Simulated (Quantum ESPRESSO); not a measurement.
# FeAgO2: parallel and opposed starts, part 3 of 3

Wanted: the moments of FeAgO2 and the energy of each order that was tried.

Quantum ESPRESSO 7.5; LDA with U = 4.5 eV on Fe d (ortho-atomic projectors); plane waves with GBRV 1.5 LDA potentials, no spin-orbit coupling.

So far, absolute magnetization (μB): step 2 (run 1, typed as ferro ++) 10.0; step 3 (run 2, typed as antiferro +−) 9.83; step 5 (the lowest state again, with its states saved) 9.83.

The database entry behind the starting cell has ideal inner coordinates that were not refined, so it need not match the best structure at ambient conditions.

## Step 6: Projections on atomic orbitals

Level of this step: LDA with U = 4.5 eV on Fe d (ortho-atomic projectors); plane waves with GBRV 1.5 LDA potentials, no spin-orbit coupling, projections on orthogonalised atomic orbitals (Quantum ESPRESSO).

projwfc.x projects the saved states on orthogonalised atomic orbitals of the pseudopotential files.

Log:

```text
[banner, memory and clock lines left out]
Program PROJWFC v.7.5 starts

     [... lines left out ...]
     IMPORTANT: XC functional enforced from input :
     Exchange-correlation= PZ
                           (   1   1   0   0   0   0   0)
     Any further DFT definition will be discarded
     Please, verify this is what you really want

     G-vector sticks info

     Check: negative core charge=   -0.000025

     Gaussian broadening (read from input): ngauss,degauss=   0    0.010000

     Calling projwave ....

  Problem Sizes
  natomwfc =           68
  nbnd     =           64
  nkstot   =           40
  npwx     =         2873
  nkb      =          124

     Atomic states used for projection
     (read from pseudopotential files):

     state #   1: atom   1 (Fe1), wfc  1 (l=0 m= 1)
     state #   2: atom   1 (Fe1), wfc  2 (l=1 m= 1)
     state #   3: atom   1 (Fe1), wfc  2 (l=1 m= 2)
     state #   4: atom   1 (Fe1), wfc  2 (l=1 m= 3)
     state #   5: atom   1 (Fe1), wfc  3 (l=2 m= 1)
     state #   6: atom   1 (Fe1), wfc  3 (l=2 m= 2)
     state #   7: atom   1 (Fe1), wfc  3 (l=2 m= 3)
     state #   8: atom   1 (Fe1), wfc  3 (l=2 m= 4)
     state #   9: atom   1 (Fe1), wfc  3 (l=2 m= 5)
     state #  10: atom   1 (Fe1), wfc  4 (l=0 m= 1)
     state #  11: atom   1 (Fe1), wfc  5 (l=1 m= 1)
     state #  12: atom   1 (Fe1), wfc  5 (l=1 m= 2)
     state #  13: atom   1 (Fe1), wfc  5 (l=1 m= 3)
     state #  14: atom   2 (Fe2), wfc  1 (l=0 m= 1)
     state #  15: atom   2 (Fe2), wfc  2 (l=1 m= 1)
     state #  16: atom   2 (Fe2), wfc  2 (l=1 m= 2)
     state #  17: atom   2 (Fe2), wfc  2 (l=1 m= 3)
     state #  18: atom   2 (Fe2), wfc  3 (l=2 m= 1)
     state #  19: atom   2 (Fe2), wfc  3 (l=2 m= 2)
     state #  20: atom   2 (Fe2), wfc  3 (l=2 m= 3)
     state #  21: atom   2 (Fe2), wfc  3 (l=2 m= 4)
     state #  22: atom   2 (Fe2), wfc  3 (l=2 m= 5)
     state #  23: atom   2 (Fe2), wfc  4 (l=0 m= 1)
     state #  24: atom   2 (Fe2), wfc  5 (l=1 m= 1)
     state #  25: atom   2 (Fe2), wfc  5 (l=1 m= 2)
     state #  26: atom   2 (Fe2), wfc  5 (l=1 m= 3)
     state #  27: atom   3 (Ag ), wfc  1 (l=0 m= 1)
     state #  28: atom   3 (Ag ), wfc  2 (l=1 m= 1)
     state #  29: atom   3 (Ag ), wfc  2 (l=1 m= 2)
     state #  30: atom   3 (Ag ), wfc  2 (l=1 m= 3)
     state #  31: atom   3 (Ag ), wfc  3 (l=2 m= 1)
     state #  32: atom   3 (Ag ), wfc  3 (l=2 m= 2)
     state #  33: atom   3 (Ag ), wfc  3 (l=2 m= 3)
     state #  34: atom   3 (Ag ), wfc  3 (l=2 m= 4)
     state #  35: atom   3 (Ag ), wfc  3 (l=2 m= 5)
     state #  36: atom   3 (Ag ), wfc  4 (l=0 m= 1)
     state #  37: atom   3 (Ag ), wfc  5 (l=1 m= 1)
     state #  38: atom   3 (Ag ), wfc  5 (l=1 m= 2)
     state #  39: atom   3 (Ag ), wfc  5 (l=1 m= 3)
     state #  40: atom   4 (Ag ), wfc  1 (l=0 m= 1)
     state #  41: atom   4 (Ag ), wfc  2 (l=1 m= 1)
     state #  42: atom   4 (Ag ), wfc  2 (l=1 m= 2)
     state #  43: atom   4 (Ag ), wfc  2 (l=1 m= 3)
     state #  44: atom   4 (Ag ), wfc  3 (l=2 m= 1)
     state #  45: atom   4 (Ag ), wfc  3 (l=2 m= 2)
     state #  46: atom   4 (Ag ), wfc  3 (l=2 m= 3)
     state #  47: atom   4 (Ag ), wfc  3 (l=2 m= 4)
     state #  48: atom   4 (Ag ), wfc  3 (l=2 m= 5)
     state #  49: atom   4 (Ag ), wfc  4 (l=0 m= 1)
     state #  50: atom   4 (Ag ), wfc  5 (l=1 m= 1)
     state #  51: atom   4 (Ag ), wfc  5 (l=1 m= 2)
     state #  52: atom   4 (Ag ), wfc  5 (l=1 m= 3)
     state #  53: atom   5 (O  ), wfc  1 (l=0 m= 1)
     state #  54: atom   5 (O  ), wfc  2 (l=1 m= 1)
     state #  55: atom   5 (O  ), wfc  2 (l=1 m= 2)
     state #  56: atom   5 (O  ), wfc  2 (l=1 m= 3)
     state #  57: atom   6 (O  ), wfc  1 (l=0 m= 1)
     state #  58: atom   6 (O  ), wfc  2 (l=1 m= 1)
     state #  59: atom   6 (O  ), wfc  2 (l=1 m= 2)
     state #  60: atom   6 (O  ), wfc  2 (l=1 m= 3)
     state #  61: atom   7 (O  ), wfc  1 (l=0 m= 1)
     state #  62: atom   7 (O  ), wfc  2 (l=1 m= 1)
     state #  63: atom   7 (O  ), wfc  2 (l=1 m= 2)
[...]
spin up      =   5.4699, p =  3.5322, pz=  1.1638, px=  1.1842, py=  1.1842,
                 spin up      =   5.4699, d =  0.7346, dz2=  0.0553, dxz=  0.1903, dyz=  0.1903, dx2-y2=  0.1494, dxy=  0.1494,
                 spin down    =   9.7534, s =  1.2262,
                 spin down    =   9.7534, p =  3.5493, pz=  1.1721, px=  1.1886, py=  1.1886,
                 spin down    =   9.7534, d =  4.9778, dz2=  0.9957, dxz=  0.9964, dyz=  0.9964, dx2-y2=  0.9946, dxy=  0.9946,
                 polarization =  -4.2835, s = -0.0232, p = -0.0171, d = -4.2432,
     Atom #   3: total charge =  18.9122, s =  2.4621, p =  6.8141, d =  9.6360,
                 spin up      =   9.4561, s =  1.2311,
                 spin up      =   9.4561, p =  3.4071, pz=  1.1509, px=  1.1281, py=  1.1281,
                 spin up      =   9.4561, d =  4.8180, dz2=  0.8745, dxz=  0.9926, dyz=  0.9926, dx2-y2=  0.9792, dxy=  0.9792,
                 spin down    =   9.4561, s =  1.2310,
                 spin down    =   9.4561, p =  3.4071, pz=  1.1509, px=  1.1281, py=  1.1281,
                 spin down    =   9.4561, d =  4.8180, dz2=  0.8745, dxz=  0.9926, dyz=  0.9926, dx2-y2=  0.9792, dxy=  0.9792,
                 polarization =   0.0000, s =  0.0000, p =  0.0000, d =  0.0000,
     Atom #   4: total charge =  18.9122, s =  2.4621, p =  6.8141, d =  9.6360,
                 spin up      =   9.4561, s =  1.2311,
                 spin up      =   9.4561, p =  3.4071, pz=  1.1509, px=  1.1281, py=  1.1281,
                 spin up      =   9.4561, d =  4.8180, dz2=  0.8745, dxz=  0.9926, dyz=  0.9926, dx2-y2=  0.9792, dxy=  0.9792,
                 spin down    =   9.4561, s =  1.2310,
                 spin down    =   9.4561, p =  3.4071, pz=  1.1509, px=  1.1281, py=  1.1281,
                 spin down    =   9.4561, d =  4.8180, dz2=  0.8745, dxz=  0.9926, dyz=  0.9926, dx2-y2=  0.9792, dxy=  0.9792,
                 polarization =   0.0000, s =  0.0000, p =  0.0000, d =  0.0000,
     Atom #   5: total charge =   6.4035, s =  1.6259, p =  4.7776, d =  0.0000,
                 spin up      =   3.3590, s =  0.8263,
                 spin up      =   3.3590, p =  2.5327, pz=  0.7974, px=  0.8677, py=  0.8677,
                 spin up      =   3.3590, d =  0.0000, dz2=  0.0000, dxz=  0.0000, dyz=  0.0000, dx2-y2=  0.0000, dxy=  0.0000,
                 spin down    =   3.0445, s =  0.7996,
                 spin down    =   3.0445, p =  2.2449, pz=  0.7305, px=  0.7572, py=  0.7572,
                 spin down    =   3.0445, d =  0.0000, dz2=  0.0000, dxz=  0.0000, dyz=  0.0000, dx2-y2=  0.0000, dxy=  0.0000,
                 polarization =   0.3145, s =  0.0266, p =  0.2879, d =  0.0000,
     Atom #   6: total charge =   6.4035, s =  1.6259, p =  4.7776, d =  0.0000,
                 spin up      =   3.0445, s =  0.7996,
                 spin up      =   3.0445, p =  2.2449, pz=  0.7305, px=  0.7572, py=  0.7572,
                 spin up      =   3.0445, d =  0.0000, dz2=  0.0000, dxz=  0.0000, dyz=  0.0000, dx2-y2=  0.0000, dxy=  0.0000,
                 spin down    =   3.3590, s =  0.8263,
                 spin down    =   3.3590, p =  2.5328, pz=  0.7974, px=  0.8677, py=  0.8677,
                 spin down    =   3.3590, d =  0.0000, dz2=  0.0000, dxz=  0.0000, dyz=  0.0000, dx2-y2=  0.0000, dxy=  0.0000,
                 polarization =  -0.3145, s = -0.0266, p = -0.2879, d =  0.0000,
     Atom #   7: total charge =   6.4035, s =  1.6259, p =  4.7776, d =  0.0000,
                 spin up      =   3.0445, s =  0.7996,
                 spin up      =   3.0445, p =  2.2449, pz=  0.7305, px=  0.7572, py=  0.7572,
                 spin up      =   3.0445, d =  0.0000, dz2=  0.0000, dxz=  0.0000, dyz=  0.0000, dx2-y2=  0.0000, dxy=  0.0000,
                 spin down    =   3.3590, s =  0.8263,
                 spin down    =   3.3590, p =  2.5328, pz=  0.7974, px=  0.8677, py=  0.8677,
                 spin down    =   3.3590, d =  0.0000, dz2=  0.0000, dxz=  0.0000, dyz=  0.0000, dx2-y2=  0.0000, dxy=  0.0000,
                 polarization =  -0.3145, s = -0.0266, p = -0.2879, d =  0.0000,
     Atom #   8: total charge =   6.4035, s =  1.6259, p =  4.7776, d =  0.0000,
                 spin up      =   3.3590, s =  0.8263,
                 spin up      =   3.3590, p =  2.5327, pz=  0.7974, px=  0.8677, py=  0.8677,
                 spin up      =   3.3590, d =  0.0000, dz2=  0.0000, dxz=  0.0000, dyz=  0.0000, dx2-y2=  0.0000, dxy=  0.0000,
                 spin down    =   3.0445, s =  0.7996,
                 spin down    =   3.0445, p =  2.2449, pz=  0.7305, px=  0.7572, py=  0.7572,
                 spin down    =   3.0445, d =  0.0000, dz2=  0.0000, dxz=  0.0000, dyz=  0.0000, dx2-y2=  0.0000, dxy=  0.0000,
                 polarization =   0.3145, s =  0.0266, p =  0.2879, d =  0.0000,
     Spilling Parameter:   0.0012
```

The job ended after 2.7 s (4 MPI ranks of Intel Xeon Platinum 8375C at 2.90GHz (Ice Lake), shared host; peak memory 0.33 GiB; 11 s of CPU time).

```tsv
atom	moment in the sphere (μB)	Löwdin moment (μB)	Löwdin charge (e)
Fe1	3.964	4.284	15.223
Fe2	-3.964	-4.284	15.223
Ag3	0.000	0.000	18.912
Ag4	0.000	0.000	18.912
O5	0.280	0.315	6.404
O6	-0.280	-0.315	6.404
O7	-0.280	-0.315	6.404
O8	0.280	0.315	6.404
```

## Step 7: Occupations of the corrected shells in the lowest state

Occupations of the Hubbard shells:

```tsv
block	type	shell	spin	electrons	occupation numbers
1	Fe1	3d	up	4.978	0.994 0.994 0.996 0.997 0.997
1	Fe1	3d	down	0.7346	0.055 0.074 0.074 0.265 0.265
2	Fe2	3d	up	0.7346	0.055 0.074 0.074 0.265 0.265
2	Fe2	3d	down	4.978	0.994 0.994 0.996 0.997 0.997
```

## Step 8: Results

```yaml
lowest_state_found: antiferromagnetic (from antiferro +-)
largest_site_moment: 3.96 μB
next_state_with_moments: ferromagnetic, 8.69 meV a seeded atom higher
```

The largest moment reads 3.96 μB in the sphere and 4.28 μB by Löwdin projection; a site moment hangs on how space is shared out. This is the lowest of 2 collinear or spinless starts, no proof of the ground state.

[Logs and program files are shortened in this print: banners, set-up blocks, solver, clock and traceback lines can be left out without a mark of their own.]

[Logs are printed without paths, hosts, clocks, repeated set-up lines and the standing remarks that a program may print on its own settings, such as how far it seeks lower states.]

[Hosts, paths, dates, database ids (printed as entryN), source tags and the programs' standing remarks are cut or masked in the printed files.]

[Where a cell is said to come from a database of computed structures, the database is the Materials Project.]
